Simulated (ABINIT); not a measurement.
**KMgH3 (Pm-3m): G0W0 in ABINIT against the bands in the screening**

Wanted: the cheapest bands in the screening that holds the gap of KMgH3 (Pm-3m).

Main program and level: ABINIT 10.8.3; LDA and many-body steps on it, plane waves.

### Step 1. The structure

The structure is cubic, space group Pm-3m (No. 221). The conventional cell has a = 4.025 Å, b = 4.025 Å, c = 4.025 Å, α = 90.00°, β = 90.00°, γ = 90.00°. Nearest to K lie 12 H at 2.85 Å. Nearest to Mg lie 6 H at 2.01 Å. H has 2 Mg at 2.01 Å and 8 H at 2.85 Å and 4 K at 2.85 Å nearest. Farther neighbours are not listed.

The cell and positions come from the Crystallography Open Database and are kept as given unless a step says otherwise.

### Step 2. Screening, 2×2×2 mesh, 19 bands, screening to 106.1 eV

This step: ABINIT 10.8.3; RPA screening on LDA, plane waves, norm-conserving pseudopotentials.

The RPA dielectric matrix is built and inverted for each q.

Contents of run.abi:

```
acell 3*1.0 Angstrom
rprim 
  4.025000000000 0.000000000000 0.000000000000
  0.000000000000 4.025000000000 0.000000000000
  0.000000000000 0.000000000000 4.025000000000
ntypat 3
znucl 19 12 1
natom 5
typat 1 2 3 3 3
xred 
  0.000000000000 0.000000000000 0.000000000000
  0.500000000000 0.500000000000 0.500000000000
  0.000000000000 0.500000000000 0.500000000000
  0.500000000000 0.000000000000 0.500000000000
  0.500000000000 0.500000000000 0.000000000000
pp_dirpath "pseudos"
pseudos "K.upf, Mg.upf, H.upf"
ecut 38
ngkpt 2 2 2
nshiftk 1
shiftk 0 0 0
kptopt 1
chksymbreak 0
istwfk *1
occopt 1
irdwfk 1
optdriver 3
nband 19
ecuteps 3.9
inclvkb 2
awtr 1
symchi 1
indata_prefix "in"
outdata_prefix "out"
tmpdata_prefix "tmp"
```

On the command line:

```
> OMP_NUM_THREADS=1 mpirun -n 4 abinit run.abi > log
```

Log:

```text
.Version 10.8.3 of ABINIT. v10.8.2 released Aug 2026.

 Symmetries : space group Pm -3 m (#221); Bravais cP (primitive cubic)
[... echo of the input left out ...]
== DATASET  1 ==================================================================
-   mpi_nproc: 4, omp_nthreads: 1 (-1 if OMP is not activated)

--- !DatasetInfo
iteration_state: {dtset: 1, }
dimensions: {natom: 5, nkpt: 4, mband: 19, nsppol: 1, nspinor: 1, nspden: 1, mpw: 4950, }
cutoff_energies: {ecut:  38.0, pawecutdg:  -1.0, }
electrons: {nelect:   2.20000000E+01, charge:   0.00000000E+00, occopt:   1.00000000E+00, tsmear:   1.00000000E-02, }

 SCREENING: Calculation of the susceptibility and dielectric matrices

 Based on a program developped by R.W. Godby, V. Olevano, G. Onida, and L. Reining.
 Incorporated in ABINIT by V. Olevano, G.-M. Rignanese, and M. Torrent.
.Using double precision arithmetic ; gwpc =  8

[... cell and pseudopotentials left out ...]
--------------------------------------------------------------------------------

 ==== K-mesh for the wavefunctions ====
 Number of points in the irreducible wedge :     4
[... list of points left out ...]
 Together with 48 symmetry operations and time-reversal symmetry
 yields     8 points in the full Brillouin Zone.

 ==== Q-mesh for the screening function ====
 Number of points in the irreducible wedge :     4
[... list of points left out ...]
 Together with 48 symmetry operations and time-reversal symmetry
 yields     8 points in the full Brillouin Zone.

 setmesh: FFT mesh size selected  =    27x   27x   27
          total number of points  =        19683

 vcoul_init : cutoff-mode = AUXILIARY_FUNCTION
 q-points for optical limit:   1
     1)      0.000010    0.000020    0.000030

- screening: taking advantage of time-reversal symmetry
- Maximum band index for partially occupied states nbvw = 11
- Remaining bands to be divided among processors   nbcw = 8
- Number of bands treated by each node ~2

 Number of electrons calculated from density =   22.0000; Expected =   22.0000
 average of density, n =  0.049995
 r_s =    1.6839
 omega_plasma =   21.5685 [eV]

 calculating chi0 at frequencies [eV] :
  1    0.000000E+00    0.000000E+00
  2    0.000000E+00    2.156849E+01

--------------------------------------------------------------------------------
  q-point number  1        q = ( 0.000000, 0.000000, 0.000000) [r.l.u.]
--------------------------------------------------------------------------------
[... chi0 elements left out ...]
 For q-point:  0.000010 0.000020 0.000030
  dielectric constant =   4.2686
  dielectric constant without local fields =   4.7361

  Average fulfillment of the sum rule on Im[epsilon] for q-point    1 :     12.84  [%]
[... wings left out ...]
  q-point number  2        q = ( 0.500000, 0.000000, 0.000000) [r.l.u.]
--------------------------------------------------------------------------------
[... chi0 elements left out ...]
  Average fulfillment of the sum rule on Im[epsilon] for q-point    2 :     24.00  [%]

 [... 2 further q-points ...]
```

Elapsed: 3.1 s, on 4 MPI ranks of Arm Neoverse V1, shared host; peak memory 0.54 GiB; 12 s of CPU time.

This step gave:

```yaml
eps_infinity_with_local_fields_on_this_mesh_along_the_program_s_q_direction: 4.269
the_same_without_local_fields: 4.736
plasma_frequency: 21.57 eV
plane_waves_in_the_screening_matrix: 171
```

Local fields lower ε∞ by 10 %. On a Γ-centred mesh this coarse the value itself is usually too large, while a short band sum pulls it down.

### Step 3. 19 bands

The self-energy is evaluated for the states that the input lists, and the levels follow from it, in one-shot runs by the linearised quasiparticle equation.

This step: G0W0 on LDA, plane waves, norm-conserving pseudopotentials.

run.abi: that of step 2 with these lines changed.

```diff
@@ -26,8 +26,19 @@
 irdwfk 1
-optdriver 3
-nband 19
+optdriver 4
+nband 37
+gwcalctyp 0
+ecutsigx 38
+symsigma 1
+nkptgw 3
+kptgw 
+  0.5000000000 0.0000000000 0.0000000000
+  0.5000000000 0.5000000000 0.5000000000
+  0.0000000000 0.0000000000 0.0000000000
+bdgw 
+  10 13
+  9 15
+  10 14
 ecuteps 3.9
-inclvkb 2
-awtr 1
-symchi 1
+irdscr 1
+ppmodel 1
 indata_prefix "in"
```

Log:

```text
.Version 10.8.3 of ABINIT. v10.8.2 released Aug 2026.

 Symmetries : space group Pm -3 m (#221); Bravais cP (primitive cubic)
[... echo of the input left out ...]
== DATASET  1 ==================================================================
-   mpi_nproc: 4, omp_nthreads: 1 (-1 if OMP is not activated)

--- !DatasetInfo
iteration_state: {dtset: 1, }
dimensions: {natom: 5, nkpt: 4, mband: 37, nsppol: 1, nspinor: 1, nspden: 1, mpw: 4950, }
cutoff_energies: {ecut:  38.0, pawecutdg:  -1.0, }
electrons: {nelect:   2.20000000E+01, charge:   0.00000000E+00, occopt:   1.00000000E+00, tsmear:   1.00000000E-02, }

 SIGMA: Calculation of the GW corrections

 Based on a program developped by R.W. Godby, V. Olevano, G. Onida, and L. Reining.
 Incorporated in ABINIT by V. Olevano, G.-M. Rignanese, and M. Torrent.
.Using double precision arithmetic ; gwpc =  8

[... cell and pseudopotentials left out ...]
--------------------------------------------------------------------------------

 ==== K-mesh for the wavefunctions ====
 Number of points in the irreducible wedge :     4
[... list of points left out ...]
 Together with 48 symmetry operations and time-reversal symmetry
 yields     8 points in the full Brillouin Zone.

 ==== Q-mesh for screening function ====
 Number of points in the irreducible wedge :     4
[... list of points left out ...]
 Together with 48 symmetry operations and time-reversal symmetry
 yields     8 points in the full Brillouin Zone.

 vcoul_init : cutoff-mode = AUXILIARY_FUNCTION
 q-points for optical limit:   1
     1)      0.000010    0.000020    0.000030
 setmesh: FFT mesh size selected  =    45x   45x   45
          total number of points  =        91125

 Number of electrons calculated from density =   22.0000; Expected =   22.0000
 average of density, n =  0.049995
 r_s =    1.6839
 omega_plasma =   21.5685 [eV]

 === KS Band Gaps ===
  >>>> For spin  1
   Minimum direct gap =   4.2158 [eV], located at k-point      :   0.5000  0.5000  0.5000
   Fundamental gap    =   2.0485 [eV], Top of valence bands at :   0.5000  0.0000  0.0000
                                       Bottom of conduction at :   0.5000  0.5000  0.5000
 SIGMA fundamental parameters:
 PLASMON POLE MODEL  1
 number of plane-waves for SigmaX                 4945
 number of plane-waves for SigmaC and W            171
 number of plane-waves for wavefunctions          4945
 number of bands                                    37
 number of independent spin polarizations            1
 number of spinorial components                      1
 number of k-points in IBZ                           4
 number of q-points in IBZ                           4
 number of symmetry operations                      48
 number of k-points in BZ                            8
 number of q-points in BZ                            8
 number of frequencies for dSigma/dE                 9
 frequency step for dSigma/dE [eV]                0.25
 number of omega for Sigma on real axis              0
 max omega for Sigma on real axis  [eV]           0.00
 zcut for avoiding poles [eV]                     0.10

 EPSILON^-1 parameters (SCR file):
 dimension of the eps^-1 matrix on file            171
 dimension of the eps^-1 matrix used               171
 number of plane-waves for wavefunctions          4945
 number of bands                                    19
 number of q-points in IBZ                           4
 number of frequencies                               2
 number of real frequencies                          1
 number of imag frequencies                          1

 matrix elements of self-energy operator (all in [eV])

 Perturbative Calculation

--- !SelfEnergy_ee
iteration_state: {dtset: 1, }
kpoint     : [   0.500,    0.000,    0.000, ]
spin       : 1
KS_gap     :    5.054
QP_gap     :    7.635
Delta_QP_KS:    2.581
data: !SigmaeeData |
     Band     E0 <VxcDFT>   SigX SigC(E0)      Z dSigC/dE  Sig(E)    E-E0       E
       10  -1.018 -10.065 -13.670   2.804   0.767  -0.303 -10.680  -0.615  -1.633
       11   1.864 -11.059 -14.320   2.504   0.784  -0.276 -11.652  -0.593   1.271
       12   6.918  -9.618  -4.223  -2.960   0.816  -0.225  -7.630   1.988   8.906
       13   6.918  -9.618  -4.223  -2.960   0.816  -0.225  -7.630   1.988   8.906

--- !SelfEnergy_ee
iteration_state: {dtset: 1, }
kpoint     : [   0.500,    0.500,    0.500, ]
spin       : 1
KS_gap     :    4.216
QP_gap     :    6.557
Delta_QP_KS:    2.342
data: !SigmaeeData |
     Band     E0 <VxcDFT>   SigX SigC(E0)      Z dSigC/dE  Sig(E)    E-E0       E
        9  -0.303 -10.514 -14.164   2.796   0.771  -0.298 -11.172  -0.658  -0.962
       10  -0.303 -10.514 -14.164   2.796   0.771  -0.298 -11.172  -0.658  -0.962
[...]
--- !SelfEnergy_ee
iteration_state: {dtset: 1, }
kpoint     : [   0.000,    0.000,    0.000, ]
spin       : 1
KS_gap     :    5.981
QP_gap     :    8.256
Delta_QP_KS:    2.275
data: !SigmaeeData |
     Band     E0 <VxcDFT>   SigX SigC(E0)      Z dSigC/dE  Sig(E)    E-E0       E
[...]
12   7.350  -9.313  -4.160  -3.028   0.812  -0.231  -7.587   1.725   9.076
       13   7.350  -9.313  -4.160  -3.028   0.812  -0.231  -7.587   1.725   9.076
       14   7.350  -9.313  -4.160  -3.028   0.812  -0.231  -7.587   1.725   9.076

== END DATASET(S) ==============================================================
================================================================================

 -outvars: echo values of variables after computation  --------
           etotal      0.0000000000E+00
            nband          37
             nkpt           4
          spgroup         221
 [... the other variables as echoed above ...]

 Calculation completed.
```

The job ended after 4.5 s (4 MPI ranks; peak memory 0.63 GiB).

This step gave:

- G0W0 gap on the points computed: 4.325 eV
- starting gap on the mesh: 2.048 eV
- k of the valence top: 0.5, 0, 0
- k of the conduction bottom: 0.5, 0.5, 0.5
- Z at the valence top: 0.784
- Z at the conduction bottom: 0.819
- least direct G0W0 gap on the computed points: 6.558 eV

The gap on the mesh goes from 2.05 eV to 4.33 eV, a correction of +2.28 eV.

### Step 4. Screening, 2×2×2 mesh, 37 bands, screening to 106.1 eV

This step: RPA screening on LDA, plane waves, norm-conserving pseudopotentials.

run.abi: that of step 3 with these lines changed.

```diff
@@ -26,19 +26,8 @@
 irdwfk 1
-optdriver 4
+optdriver 3
 nband 37
-gwcalctyp 0
-ecutsigx 38
-symsigma 1
-nkptgw 3
-kptgw 
-  0.5000000000 0.0000000000 0.0000000000
-  0.5000000000 0.5000000000 0.5000000000
-  0.0000000000 0.0000000000 0.0000000000
-bdgw 
-  10 13
-  9 15
-  10 14
 ecuteps 3.9
-irdscr 1
-ppmodel 1
+inclvkb 2
+awtr 1
+symchi 1
 indata_prefix "in"
```

Log:

```text
.Version 10.8.3 of ABINIT. v10.8.2 released Aug 2026.

 Symmetries : space group Pm -3 m (#221); Bravais cP (primitive cubic)
[... echo of the input left out ...]
== DATASET  1 ==================================================================
-   mpi_nproc: 4, omp_nthreads: 1 (-1 if OMP is not activated)

--- !DatasetInfo
iteration_state: {dtset: 1, }
dimensions: {natom: 5, nkpt: 4, mband: 37, nsppol: 1, nspinor: 1, nspden: 1, mpw: 4950, }
cutoff_energies: {ecut:  38.0, pawecutdg:  -1.0, }
electrons: {nelect:   2.20000000E+01, charge:   0.00000000E+00, occopt:   1.00000000E+00, tsmear:   1.00000000E-02, }

 SCREENING: Calculation of the susceptibility and dielectric matrices

 Based on a program developped by R.W. Godby, V. Olevano, G. Onida, and L. Reining.
 Incorporated in ABINIT by V. Olevano, G.-M. Rignanese, and M. Torrent.
.Using double precision arithmetic ; gwpc =  8

[... cell and pseudopotentials left out ...]
--------------------------------------------------------------------------------

 ==== K-mesh for the wavefunctions ====
 Number of points in the irreducible wedge :     4
[... list of points left out ...]
 Together with 48 symmetry operations and time-reversal symmetry
 yields     8 points in the full Brillouin Zone.

 ==== Q-mesh for the screening function ====
 Number of points in the irreducible wedge :     4
[... list of points left out ...]
 Together with 48 symmetry operations and time-reversal symmetry
 yields     8 points in the full Brillouin Zone.

 setmesh: FFT mesh size selected  =    27x   27x   27
          total number of points  =        19683

 vcoul_init : cutoff-mode = AUXILIARY_FUNCTION
 q-points for optical limit:   1
     1)      0.000010    0.000020    0.000030

- screening: taking advantage of time-reversal symmetry
- Maximum band index for partially occupied states nbvw = 11
- Remaining bands to be divided among processors   nbcw = 26
- Number of bands treated by each node ~6

 Number of electrons calculated from density =   22.0000; Expected =   22.0000
 average of density, n =  0.049995
 r_s =    1.6839
 omega_plasma =   21.5685 [eV]

 calculating chi0 at frequencies [eV] :
  1    0.000000E+00    0.000000E+00
  2    0.000000E+00    2.156849E+01

--------------------------------------------------------------------------------
  q-point number  1        q = ( 0.000000, 0.000000, 0.000000) [r.l.u.]
--------------------------------------------------------------------------------
[... chi0 elements left out ...]
 For q-point:  0.000010 0.000020 0.000030
  dielectric constant =   4.3584
  dielectric constant without local fields =   4.9076

  Average fulfillment of the sum rule on Im[epsilon] for q-point    1 :     34.87  [%]
[... wings left out ...]
  q-point number  2        q = ( 0.500000, 0.000000, 0.000000) [r.l.u.]
--------------------------------------------------------------------------------
[... chi0 elements left out ...]
  Average fulfillment of the sum rule on Im[epsilon] for q-point    2 :     44.15  [%]

 [... 2 further q-points ...]
```

Run time: 3.9 s. Hardware: 4 MPI ranks; peak memory 0.48 GiB.

Numbers from this step:

```
ε∞ with local fields, on this mesh, along the program's q direction : 4.358
the same without local fields                                       : 4.908
plasma frequency                                                    : 21.57 eV
plane waves in the screening matrix                                 : 171
```

[end of part 1 of 2]

[Paths, hosts, dates, memory and timing lines, banners, echoed tables and standing remarks are left out of the program output.]

[Logs are printed without paths, hosts, clocks, repeated set-up lines and the standing remarks that a program may print on its own settings, such as how far it seeks lower states.]

[Runs of the session that timed out or met a known fault of the program may be left out.]

[Hosts, paths, dates, database ids (printed as entryN), source tags and the programs' standing remarks are cut or masked in the printed files.]

[G0W0 gaps are taken among the corrected bands and points alone; a level outside them can change the order at an edge.]

[Where the unnamed code stands beside ABINIT at settings called matched, ABINIT's density can come from a denser mesh and the files from another edition; pairs whose starting gaps differed by over 0.03 eV were left out, so agreement reads better than it is.]
